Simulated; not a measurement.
# Ca_Al in AlN (P6_3mc), charge +1

Wanted: the geometry of Ca_Al at charge +1 in AlN (P6_3mc), and the states that it brings. We take a cell of 72 host atoms with 1 Al taken out and 1 Ca put in.

Method: plane-wave PAW DFT, r2SCAN and HSE06; relaxation and single points of a defect supercell at fixed charge in a uniform background.

## 1. The starting structure

The cell holds 72 atoms: 35 Al, 36 N and 1 Ca. Cell: a = 9.320 Å, b = 9.320 Å, c = 9.956 Å, α = 90.0°, β = 90.0°, γ = 120.0°. It derives from AlN (space group P6_3mc). Nearest the centre at fractional (0.444, 0.556, 0.500): Ca34 at 0.00 Å, N11 at 1.89 Å, N43 at 1.89 Å, N35 at 1.89 Å, N40 at 1.90 Å, Al9 at 3.07 Å, Al13 at 3.07 Å, Al41 at 3.07 Å. The cell carries charge +1.

Structure file:

```xyz
72
Lattice="9.3196 0.0000 0.0000 -4.6598 8.0710 0.0000 0.0000 0.0000 9.9565" Properties=species:S:1:pos:R:3 pbc="T T T"
Al    1.5533    0.8968    2.4852
Al    0.0000    1.7936    4.9743
N     1.5533    0.8968    4.3848
N     0.0000    1.7936    1.8957
Al    1.5533    0.8968    7.4634
Al    0.0000    1.7936    9.9525
N     1.5533    0.8968    9.3631
N     0.0000    1.7936    6.8739
Al    0.0000    3.5871    2.4852
Al   -1.5533    4.4839    4.9743
N     0.0000    3.5871    4.3848
N    -1.5533    4.4839    1.8957
Al    0.0000    3.5871    7.4634
Al   -1.5533    4.4839    9.9525
N     0.0000    3.5871    9.3631
N    -1.5533    4.4839    6.8739
Al   -1.5533    6.2774    2.4852
Al   -3.1065    7.1742    4.9743
N    -1.5533    6.2774    4.3848
N    -3.1065    7.1742    1.8957
Al   -1.5533    6.2774    7.4634
Al   -3.1065    7.1742    9.9525
N    -1.5533    6.2774    9.3631
N    -3.1065    7.1742    6.8739
Al    4.6598    0.8968    2.4852
Al    3.1065    1.7936    4.9743
N     4.6598    0.8968    4.3848
N     3.1065    1.7936    1.8957
Al    4.6598    0.8968    7.4634
Al    3.1065    1.7936    9.9525
N     4.6598    0.8968    9.3631
N     3.1065    1.7936    6.8739
Al    3.1065    3.5871    2.4852
Ca    1.5533    4.4839    4.9743
N     3.1065    3.5871    4.3848
N     1.5533    4.4839    1.8957
Al    3.1065    3.5871    7.4634
Al    1.5533    4.4839    9.9525
N     3.1065    3.5871    9.3631
N     1.5533    4.4839    6.8739
Al    1.5533    6.2774    2.4852
Al    0.0000    7.1742    4.9743
N     1.5533    6.2774    4.3848
N     0.0000    7.1742    1.8957
Al    1.5533    6.2774    7.4634
Al    0.0000    7.1742    9.9525
N     1.5533    6.2774    9.3631
N     0.0000    7.1742    6.8739
Al    7.7663    0.8968    2.4852
Al    6.2130    1.7936    4.9743
N     7.7663    0.8968    4.3848
N     6.2130    1.7936    1.8957
Al    7.7663    0.8968    7.4634
Al    6.2130    1.7936    9.9525
N     7.7663    0.8968    9.3631
N     6.2130    1.7936    6.8739
Al    6.2130    3.5871    2.4852
Al    4.6598    4.4839    4.9743
N     6.2130    3.5871    4.3848
N     4.6598    4.4839    1.8957
Al    6.2130    3.5871    7.4634
Al    4.6598    4.4839    9.9525
N     6.2130    3.5871    9.3631
N     4.6598    4.4839    6.8739
Al    4.6598    6.2774    2.4852
Al    3.1065    7.1742    4.9743
N     4.6598    6.2774    4.3848
N     3.1065    7.1742    1.8957
Al    4.6598    6.2774    7.4634
Al    3.1065    7.1742    9.9525
N     4.6598    6.2774    9.3631
N     3.1065    7.1742    6.8739
```

Known beforehand: the electronic dielectric constant, (4.49, 4.49, 4.72), and the static one, (8.15, 8.15, 9.65), computed on the host (DFPT, PBEsol, on the r2SCAN cell), and a cell off the functional's own equilibrium shifts the ionic part.

The cell's shortest repeat is 9.3 Å.

## 2. Relaxation, r2SCAN

Random displacements of about 0.05 Å break the site symmetry at the start, so that the relaxation can reach a distorted minimum if there is one. Forces are taken at one point at (¼, ¼, ¼). The cell holds 1 electron fewer than the neutral one, with a uniform background that keeps it neutral on the whole.

A first try with fixed occupations did not converge (100 cycles in all, 54 s). This run has a Fermi–Dirac width of 0.01 eV.

qp1.relax_smeared/input.yaml

```yaml
crystal:
  lattice:
    - [3.10652185, 3.0e-08, 0.0]
    - [-1.55326095, 2.69032682, 0.0]
    - [0.0, 0.0, 4.97823886]
  atoms:
    - { symbol: Al, position: [0.666667, 0.333333, 0.499203] }
    - { symbol: Al, position: [0.333333, 0.666667, 0.999203] }
    - { symbol: "N", position: [0.666667, 0.333333, 0.880797] }
    - { symbol: "N", position: [0.333333, 0.666667, 0.380797] }
  supercell: [3, 3, 2]
  defects: [{ substitution: { at: 33, symbol: Ca } }]
total_charge: 1
basis:
  ecutwfc: 500
  xc_grid: 2
hamiltonian:
  xc: r2scan
  pseudopotentials: { kind: paw, paw: { folder: soft_1 } }
kpoints:
  mp_grid: { grid: [1, 1, 1], shift: [0.25, 0.25, 0.25] }
scf:
  occupations: { method: fermi_dirac, width: 0.01 }
  max_iter: 100
output:
  forces: true
  charged_corrections:
    epsilon: [4.49, 4.49, 4.72]
    static_epsilon: [8.15, 8.15, 9.65]
    defect_position: [0.444444, 0.555556, 0.499602]
relax:
  f_tol: 0.02
  max_steps: 60
  random_displacement: { amplitude: 0.05, seed: 9862 }
checkpoint:
  write: "../qp1.relax_smeared.run"
  compress: false
  write_wavefunctions: true
  write_every: 100000
```

The run is started by

```
$ dft run input.yaml --threads 8 --pin off --max-ram 18841MiB --backend cpu --events-out ev --progress --plain --runs-dir out
```

Numbers of over 12 decimals in the logs are rounded to 6 here.

What it wrote:

```text
[... repeated set-up lines and file paths are left out, and long positions are rounded to six places ...]
Engine: dft, aarch64-unknown-linux-gnu
Pseudopotentials: kind: paw
Pseudopotential: Al, paw, valence charge 3, recommended cutoff 500 eV (meta_gga), soft_1/Al.paw
Pseudopotential: N, paw, valence charge 5, recommended cutoff 500 eV (meta_gga), soft_1/N.paw
Pseudopotential: Ca, paw, valence charge 10, recommended cutoff 500 eV (meta_gga), soft_1/Ca.paw
Functional definition: r2SCAN
  parameter k0 = 0.174
  parameter k1 = 0.065
  parameter a1 = 4.9479
  exchange = r2scan_x(k0 = k0, k1 = k1, a1 = a1)
  correlation = r2scan_c
Crystal: 72 atoms, lattice volume = 748.907 Å³
Basis set: ecut = 500 eV, 18913 PW (Γ), exchange–correlation on 144×144×150 points (8 copies of the dense FFT grid, shifted against one another)
Bands: 219, of which v1, the nominal top of the filled ones, is band 147 counted from 1 (146 counted from 0)
Symmetry: 1 space group operations
k-points: 1
Non-local potential: Al, projectors of the file, l = 0: 2, l = 1: 2, l = 2: 1
Non-local potential: N, projectors of the file, l = 0: 2, l = 1: 2, l = 2: 1
Non-local potential: Ca, projectors of the file, l = 0: 3, l = 1: 2, l = 2: 2
PAW form: soft (Blöchl's): semilocal exchange-correlation on the pseudo side does not see the compensation charge
PAW frozen core: Al, regenerated for the run's functional (the file was generated under x = pbe(κ = 0.804, μ = 0.219515), c = pbe(β = 0.066725))
PAW frozen core: N, regenerated for the run's functional (the file was generated under x = pbe(κ = 0.804, μ = 0.219515), c = pbe(β = 0.066725))
PAW frozen core: Ca, regenerated for the run's functional (the file was generated under x = pbe(κ = 0.804, μ = 0.219515), c = pbe(β = 0.066725))
PAW one-centre angular grid: Al, 302 points (default); XC on 160 Gauss nodes
PAW one-centre angular grid: N, 302 points (default); XC on 160 Gauss nodes
PAW one-centre angular grid: Ca, 302 points (default); XC on 160 Gauss nodes
Initial density: superposition of atomic densities (chi_scale 0.1, normalization cell, long waves kept (reshape's long-wave potential 0.29 eV rms))
Initial wavefunctions: pseudopotential atomic-orbital guess
Functional: x = r2scan, c = r2scan; τ floored in thin density (d = 2e-4 eV/Å³)
SCF iter   1: F=—  HF=-34751.147806 eV  |F-HF|=—  |Δ(HF+E_count)|=         —  Δρ=1.38e-1  dr2=2.01e2  dr2_τ=1.97e1  ethr=3.10e-3  ⟨swp⟩=11.0  Hψ=1109  notcnv=0  defer=54
preconditioner: auto → Resta (q_TF=auto, 2.335 Å⁻¹)  ε∞=3.4  [insulator: Δε(μ)=0.138 eV  Ē_g=14.769 eV  σ=0.010 eV  W_gap=1.00  n_scr=156 (ndim 8)  ℏωp=22.9 eV  f_vac=0.000  D(μ)=0.42/eV (n_scr^D=0)  ε∞_Penn≈3.4]
SCF iter   2: F=—  HF=-34700.705734 eV  |F-HF|=—  |Δ(HF+E_count)|=    5.04e1  Δρ=5.08e-2  dr2=1.64e1  dr2_τ=4.09e0  ethr=3.10e-3  ⟨swp⟩=4.0  Hψ=509  notcnv=0  defer=65
SCF iter   3: F=—  HF=-34704.625484 eV  |F-HF|=—  |Δ(HF+E_count)|=    3.92e0  Δρ=4.00e-2  dr2=1.53e1  dr2_τ=9.53e-1  ethr=3.10e-3  ⟨swp⟩=3.0  Hψ=313  notcnv=0  defer=65
SCF iter   4: F=—  HF=-34705.804619 eV  |F-HF|=—  |Δ(HF+E_count)|=    1.18e0  Δρ=3.12e-2  dr2=9.52e0  dr2_τ=9.74e-1  ethr=3.10e-3  ⟨swp⟩=3.0  Hψ=411  notcnv=0  defer=65
SCF iter   5: F=—  HF=-34704.816761 eV  |F-HF|=—  |Δ(HF+E_count)|=   9.88e-1  Δρ=1.94e-2  dr2=4.48e0  dr2_τ=6.90e-2  ethr=3.10e-3  ⟨swp⟩=2.0  Hψ=160  notcnv=0  defer=65
SCF iter   6: F=—  HF=-34704.391185 eV  |F-HF|=—  |Δ(HF+E_count)|=   4.26e-1  Δρ=2.25e-2  dr2=5.94e0  dr2_τ=2.28e-1  ethr=1.52e-3  ⟨swp⟩=2.0  Hψ=258  notcnv=0  defer=65
SCF iter   7: F=—  HF=-34704.170050 eV  |F-HF|=—  |Δ(HF+E_count)|=   2.21e-1  Δρ=1.41e-2  dr2=2.51e0  dr2_τ=8.36e-2  ethr=1.52e-3  ⟨swp⟩=1.0  Hψ=154  notcnv=0  defer=65
SCF iter   8: F=—  HF=-34704.106366 eV  |F-HF|=—  |Δ(HF+E_count)|=   6.37e-2  Δρ=1.31e-2  dr2=2.10e0  dr2_τ=6.48e-2  ethr=8.55e-4  ⟨swp⟩=1.0  Hψ=154  notcnv=0  defer=65
SCF iter   9: F=—  HF=-34704.388516 eV  |F-HF|=—  |Δ(HF+E_count)|=   2.82e-1  Δρ=2.74e-2  dr2=9.86e0  dr2_τ=3.35e-1  ethr=7.15e-4  ⟨swp⟩=4.0  Hψ=277  notcnv=0  defer=65  recentre
SCF iter  10: F=—  HF=-34704.034055 eV  |F-HF|=—  |Δ(HF+E_count)|=   3.54e-1  Δρ=9.45e-3  dr2=1.14e0  dr2_τ=1.70e-2  ethr=7.15e-4  ⟨swp⟩=3.0  Hψ=277  notcnv=0  defer=65
SCF iter  11: F=—  HF=-34703.943392 eV  |F-HF|=—  |Δ(HF+E_count)|=   9.07e-2  Δρ=5.50e-3  dr2=3.98e-1  dr2_τ=6.47e-3  ethr=3.87e-4  ⟨swp⟩=2.0  Hψ=254  notcnv=0  defer=65
SCF iter  12: F=—  HF=-34703.926953 eV  |F-HF|=—  |Δ(HF+E_count)|=   1.64e-2  Δρ=4.06e-3  dr2=1.87e-1  dr2_τ=6.62e-3  ethr=1.35e-4  ⟨swp⟩=1.0  Hψ=154  notcnv=0  defer=65
SCF iter  13: F=—  HF=-34703.966852 eV  |F-HF|=—  |Δ(HF+E_count)|=   3.99e-2  Δρ=1.68e-2  dr2=3.55e0  dr2_τ=1.18e-1  ethr=6.37e-5  ⟨swp⟩=3.0  Hψ=164  notcnv=0  defer=65  recentre
SCF iter  14: F=—  HF=-34703.969525 eV  |F-HF|=—  |Δ(HF+E_count)|=   2.67e-3  Δρ=8.74e-3  dr2=9.10e-1  dr2_τ=3.29e-2  ethr=6.37e-5  ⟨swp⟩=3.0  Hψ=276  notcnv=0  defer=65
SCF iter  15: F=—  HF=-34703.951987 eV  |F-HF|=—  |Δ(HF+E_count)|=   1.75e-2  Δρ=7.07e-3  dr2=6.14e-1  dr2_τ=1.03e-2  ethr=6.37e-5  ⟨swp⟩=1.0  Hψ=154  notcnv=0  defer=65
SCF iter  16: F=—  HF=-34703.930606 eV  |F-HF|=—  |Δ(HF+E_count)|=   2.14e-2  Δρ=5.16e-3  dr2=3.28e-1  dr2_τ=7.59e-3  ethr=6.37e-5  ⟨swp⟩=1.0  Hψ=154  notcnv=0  defer=65
SCF iter  17: F=—  HF=-34703.934255 eV  |F-HF|=—  |Δ(HF+E_count)|=   3.65e-3  Δρ=9.68e-3  dr2=1.15e0  dr2_τ=4.10e-2  ethr=6.37e-5  ⟨swp⟩=3.0  Hψ=156  notcnv=0  defer=65  recentre
SCF iter  18: F=—  HF=-34703.922972 eV  |F-HF|=—  |Δ(HF+E_count)|=   1.13e-2  Δρ=2.33e-3  dr2=6.85e-2  dr2_τ=1.75e-3  ethr=6.37e-5  ⟨swp⟩=2.0  Hψ=159  notcnv=0  defer=65
SCF iter  19: F=—  HF=-34703.921683 eV  |F-HF|=—  |Δ(HF+E_count)|=   1.29e-3  Δρ=1.37e-3  dr2=2.33e-2  dr2_τ=6.81e-4  ethr=2.33e-5  ⟨swp⟩=1.0  Hψ=252  notcnv=0  defer=65
SCF iter  20: F=—  HF=-34703.921248 eV  |F-HF|=—  |Δ(HF+E_count)|=   4.35e-4  Δρ=1.53e-4  dr2=2.79e-4  dr2_τ=1.15e-5  ethr=7.92e-6  ⟨swp⟩=1.0  Hψ=154  notcnv=0  defer=65
SCF iter  21: F=—  HF=-34703.920782 eV  |F-HF|=—  |Δ(HF+E_count)|=   4.66e-4  Δρ=6.54e-4  dr2=5.28e-3  dr2_τ=1.76e-4  ethr=9.49e-8  ⟨swp⟩=2.0  Hψ=156  notcnv=0  defer=65
SCF iter  22: F=—  HF=-34703.920697 eV  |F-HF|=—  |Δ(HF+E_count)|=   8.47e-5  Δρ=2.22e-4  dr2=6.11e-4  dr2_τ=1.92e-5  ethr=9.49e-8  ⟨swp⟩=2.0  Hψ=155  notcnv=0  defer=65
SCF iter  23: F=—  HF=-34703.920688 eV  |F-HF|=—  |Δ(HF+E_count)|=   9.73e-6  Δρ=6.06e-5  dr2=4.32e-5  dr2_τ=1.62e-6  ethr=9.49e-8  ⟨swp⟩=1.0  Hψ=154  notcnv=0  defer=65
SCF iter  24: F=-34703.920686 eV  HF=-34703.920687 eV  |F-HF|=9.71e-7  |Δ(HF+E_count)|=   1.12e-6  Δρ=1.05e-5  dr2=1.16e-6  dr2_τ=1.06e-7  ethr=3.40e-9  ⟨swp⟩=2.0  Hψ=522  notcnv=0
[...]
relax step   6: F+E_penalty+E_count = -34709.96065334 eV  Δ(F+E_penalty+E_count) = -3.068e-3 eV  max|allowed force component| = 4.272e-2 eV/Å  Δτ_max = 0.0192 Å  (13 SCF iters, dr2 threshold 2.56e-6 eV, accepted)
relax step   7: F+E_penalty+E_count = -34709.96051114 eV  Δ(F+E_penalty+E_count) = +1.422e-4 eV  max|allowed force component| = 3.859e-2 eV/Å  Δτ_max = 0.0094 Å  (15 SCF iters, rejected (line search))
relax step   8: F+E_penalty+E_count = -34709.96065437 eV  Δ(F+E_penalty+E_count) = -1.024e-6 eV  max|allowed force component| = 4.286e-2 eV/Å  Δτ_max = 0.0000 Å  (14 SCF iters, accepted)
relax step   9: F+E_penalty+E_count = -34709.96049409 eV  Δ(F+E_penalty+E_count) = +1.603e-4 eV  max|allowed force component| = 4.030e-2 eV/Å  Δτ_max = 0.0097 Å  (14 SCF iters, rejected (line search))
relax step  10: F+E_penalty+E_count = -34709.96087959 eV  Δ(F+E_penalty+E_count) = -2.252e-4 eV  max|allowed force component| = 3.734e-2 eV/Å  Δτ_max = 0.0048 Å  (12 SCF iters, accepted)
relax step  11: F+E_penalty+E_count = -34709.96112024 eV  Δ(F+E_penalty+E_count) = -2.406e-4 eV  max|allowed force component| = 8.780e-3 eV/Å  Δτ_max = 0.0068 Å  (10 SCF iters, dr2 threshold 1.06e-6 eV, accepted)
iter 1 solved again at ethr=3.56e-11 eV; its pass at ethr=3.10e-3 eV (dr2=1.05e-7 eV) is discarded
SCF iter   1: F=—  HF=-34709.961120 eV  |F-HF|=—  |Δ(HF+E_count)|=         —  Δρ=3.26e-6  dr2=1.02e-7  dr2_τ=6.90e-9  ethr=3.56e-11  ⟨swp⟩=1.0  Hψ=608  notcnv=0  defer=62
SCF iter   2: F=—  HF=-34709.961120 eV  |F-HF|=—  |Δ(HF+E_count)|=   4.90e-8  Δρ=1.08e-5  dr2=1.61e-6  dr2_τ=6.18e-8  ethr=3.47e-11  ⟨swp⟩=2.0  Hψ=304  notcnv=0  defer=62  recentre
SCF iter   3: F=—  HF=-34709.961120 eV  |F-HF|=—  |Δ(HF+E_count)|=   1.83e-8  Δρ=9.65e-6  dr2=1.37e-6  dr2_τ=5.13e-8  ethr=3.47e-11  ⟨swp⟩=2.0  Hψ=268  notcnv=0  defer=62
SCF iter   4: F=—  HF=-34709.961120 eV  |F-HF|=—  |Δ(HF+E_count)|=   1.47e-8  Δρ=1.24e-5  dr2=2.22e-6  dr2_τ=9.50e-8  ethr=3.47e-11  ⟨swp⟩=2.0  Hψ=265  notcnv=0  defer=62
SCF iter   5: F=—  HF=-34709.961120 eV  |F-HF|=—  |Δ(HF+E_count)|=   3.02e-8  Δρ=3.55e-6  dr2=1.72e-7  dr2_τ=5.39e-9  ethr=3.47e-11  ⟨swp⟩=1.0  Hψ=157  notcnv=0  defer=62
SCF iter   6: F=-34709.961120 eV  HF=-34709.961120 eV  |F-HF|=7.03e-9  |Δ(HF+E_count)|=   1.64e-9  Δρ=9.68e-7  dr2=9.97e-9  dr2_τ=2.36e-10  ethr=3.40e-11  ⟨swp⟩=2.0  Hψ=384  notcnv=0
SCF 12 converged in 6 iterations: F = -34709.961120 eV  dr2 = 9.97e-9
relax step  12: F+E_penalty+E_count = -34709.96112028 eV  Δ(F+E_penalty+E_count) = -4.497e-8 eV  max|allowed force component| = 8.736e-3 eV/Å  Δτ_max = 0.0000 Å  (6 SCF iters, accepted)
NSCF: frozen V_eff on 1 k-points
the band table was solved once a step of the walk had ended and its energy, with any forces and stress, was formed, with the checks that follow a solve (1012 applications of the Hamiltonian). They found nothing against the state; [...]
iter 1 solved again at ethr=2.96e-12 eV; its pass at ethr=3.10e-3 eV (dr2=8.69e-9 eV) is discarded
SCF iter   1: F=—  HF=-34709.961120 eV  |F-HF|=—  |Δ(HF+E_count)|=         —  Δρ=9.67e-7  dr2=9.94e-9  dr2_τ=2.36e-10  ethr=2.96e-12  ⟨swp⟩=1.0  Hψ=608  notcnv=0
SCF iter   2: F=—  HF=-34709.961120 eV  |F-HF|=—  |Δ(HF+E_count)|=   1.55e-8  Δρ=8.01e-6  dr2=9.56e-7  dr2_τ=3.16e-8  ethr=2.96e-12  ⟨swp⟩=3.0  Hψ=407  notcnv=0  recentre
SCF iter   3: F=-34709.961120 eV  HF=-34709.961120 eV  |F-HF|=2.74e-8  |Δ(HF+E_count)|=   1.51e-8  Δρ=1.48e-6  dr2=3.19e-8  dr2_τ=1.19e-9  ethr=2.96e-12  ⟨swp⟩=1.0  Hψ=491  notcnv=0
SCF 13 converged in 3 iterations: F = -34709.961120 eV  dr2 = 3.19e-8
NSCF: frozen V_eff on 1 k-points
the band table was solved once a step of the walk had ended and its energy, with any forces and stress, was formed, with the checks that follow a solve (772 applications of the Hamiltonian). They found nothing against the state; [...]
SCF converged after 3 iterations
Free energy (F): -34709.961120 eV
Harris-Foulkes:  -34709.961120 eV  (|F-HF|=2.74e-8)
Internal energy: -34709.944515 eV  (E = F + TS)
E sigma→0 (E₀):  -34709.952817 eV
Entropy (-TS):   -0.016606 eV (-0.231 meV/atom)
Fermi energy:    7.064633 eV
--- Per-component energies (eV) ---
  E_band       = 303.733999
  E_kinetic    = 5907.602349
  E_local      = -8289.635057  (includes V_loc(G=0)·N_el)
  E_nonlocal   = 1655.016667
  E_hartree    = 3065.433353
  E_xc         = -3551.713209
  E_vxc        = -4382.723403  (∫ρ·V_xc dr)
  E_paw        = -22176.148793  (= ΣΔE_a)
  E_vpaw       = -952.857003  (= ΣTr[D̂ρ^β])
  E_aug_tail   = 0.000305  (compensation charges beyond the density's cutoff)
  E_vtau       = 235.462852  (kinetic-family band-sum trace: ∫τ·v_τ [+ j·A + Jᵃ·Aᵃ] dr)
  E_ewald      = -11317.111349
  E_core_change = -3.388782  (= ΣΔE_core)
  E_smearing   = -0.016606  (= −TS)
  E_closure    = 0.000000  (closes the sum)
  E_deformation_potential = 17.488288  (in the stress; not in F)
  Σ components = -34709.961120   (vs F -34709.961120, Δ=0.00e0)
--- Forces (eV/Å), atoms counted from 1 ---
  atom   1  Al    -0.00000104    -0.00047067     0.00063360
  atom   2  Al     0.00444135     0.00282297     0.00409994
  [... 6 atoms left out ...]
  atom   9  Al    -0.00646081    -0.00511944    -0.00052057
  [... 1 atom left out ...]
  atom  11  N      0.00049241     0.00358658    -0.00052214
  [... 1 atom left out ...]
  atom  13  Al     0.00362688    -0.00012839    -0.00636625
  [... 20 atoms left out ...]
  atom  34  Ca     0.00385499    -0.00339332     0.00875284
  atom  35  N     -0.00074505     0.00111426    -0.00164366
  [... 1 atom left out ...]
  atom  37  Al    -0.00371670     0.00113278    -0.00656978
  [... 2 atoms left out ...]
  atom  40  N      0.00043921    -0.00024739     0.00755855
  atom  41  Al     0.00001168     0.00871640    -0.00555005
  [... 1 atom left out ...]
  atom  43  N     -0.00288557    -0.00676828     0.00007792
  [... 1 atom left out ...]
  atom  45  Al     0.00015895    -0.00215644    -0.00364650
  [... 27 atoms left out ...]
  max |Σ_I F_I| component: 3.01e-2 eV/Å
--- Charged-cell corrections in eV (Makov–Payne, q = +1.000 e, ε = [8.150, 8.150, 9.650]) ---
  F (periodic)     = -34709.961120  (uncorrected; the corrections below are reported, never added to it)
  E_corr1          = +0.262777  (monopole, q²α_M/2ε̄L, of the cell on which ε is isotropic)
  F Makov-Payne    = -34709.698343  (F + E_corr1; no measured alignment; for a localised charge, not one spread in a band: unchecked)
  no potential alignment in this run, which stands beside a crystal: run the host's input off dft write-host-input, and read the two finished runs by dft place-levels (neither reads a slab, a wire or a sheet, whose cell leaves a vacuum)
--- Band table (eV) ---
  k-point 0: bands = ["-32.1783", "-12.7724", "-12.7286", "-12.5744", [... 211 left out ...] "17.9408", "17.9746", "18.0055", "18.0536"]
--- Relaxed structure (12 steps of the walk, 10 accepted, 0 SCFs on fresh bases) ---
  F+E_penalty+E_count = -34709.96112028 eV   max|allowed force component| = 8.736e-3 eV/Å
  atoms:
    - { symbol: Al, position: [0.222589, 0.111048, 0.248936] }
    - { symbol: Al, position: [0.106703, 0.217701, 0.502127] }
    [... 6 atoms left out ...]
    - { symbol: Al, position: [0.215398, 0.440861, 0.243195] }
    [... 1 atom left out ...]
    - { symbol: N, position: [0.185538, 0.427780, 0.430601] }
    [... 1 atom left out ...]
    - { symbol: Al, position: [0.221664, 0.444259, 0.755140] }
    [... 20 atoms left out ...]
    - { symbol: Ca, position: [0.448248, 0.552664, 0.485507] }
    - { symbol: N, position: [0.578540, 0.422025, 0.429675] }
    [... 1 atom left out ...]
    - { symbol: Al, position: [0.557031, 0.443754, 0.756223] }
    [... 2 atoms left out ...]
    - { symbol: N, position: [0.445580, 0.555387, 0.712598] }
    - { symbol: Al, position: [0.559889, 0.785651, 0.243213] }
    [... 1 atom left out ...]
    - { symbol: N, position: [0.573261, 0.815642, 0.430675] }
    [... 1 atom left out ...]
    - { symbol: Al, position: [0.556676, 0.779245, 0.755156] }
    [... 27 atoms left out ...]
```

Wall time 2.2 min (8 threads of Arm Neoverse V1, shared host); peak memory 1.7 GiB.

The steps of the relaxation:

```tsv
step	energy less that of the first step (eV)	largest force component (eV/Å)
1	0.0000	8.0977
2	-4.5493	3.5614
3	-6.0080	0.2486
4	-6.0289	0.1019
5	-6.0369	0.1234
6	-6.0400	0.0427
7	-6.0398	0.0386
8	-6.0400	0.0429
9	-6.0398	0.0403
10	-6.0402	0.0373
11	-6.0404	0.0088
12	-6.0404	0.0087
```

Relaxation steps 7, 9 were tried and not accepted.

The atoms that moved most (Å, from the sites as typed, ahead of the random displacement, the mean shift of all atoms taken out):

```tsv
atom	dx	dy	dz	length
N35	0.312	-0.182	-0.108	0.377
N43	-0.018	0.305	-0.098	0.321
N11	-0.271	-0.135	-0.099	0.319
N40	0.005	-0.002	0.220	0.220
Ca34	0.042	-0.024	-0.142	0.150
Al33	0.068	-0.037	-0.086	0.115
N36	0.010	-0.005	0.090	0.091
Al41	-0.003	0.063	-0.065	0.090
```

The largest force component ends at 0.0087 eV/Å, within the tolerance of 0.02 eV/Å. The energy fell by 6.04 eV, counted from the randomly displaced start.

Neighbours of Ca34 at the end:

```tsv
atom	distance (Å)
N35	2.178
N11	2.190
N43	2.192
N40	2.261
N36	2.847
Al33	3.040
Al9	3.058
Al41	3.059
```

[end of part 1 of 2]

[Logs are printed without paths, hosts, clocks, repeated set-up lines and the standing remarks that a program may print on its own settings, such as how far it seeks lower states.]

[Hosts, paths, dates, database ids (printed as entryN), source tags and the programs' standing remarks are cut or masked in the printed files.]

[A defect's name tells the site on which it was built; relaxed atoms can leave that site.]

[For some hosts the program warned that the k-mesh of the response run may be too coarse for force constants and the static dielectric constant; such warnings are not shown here.]
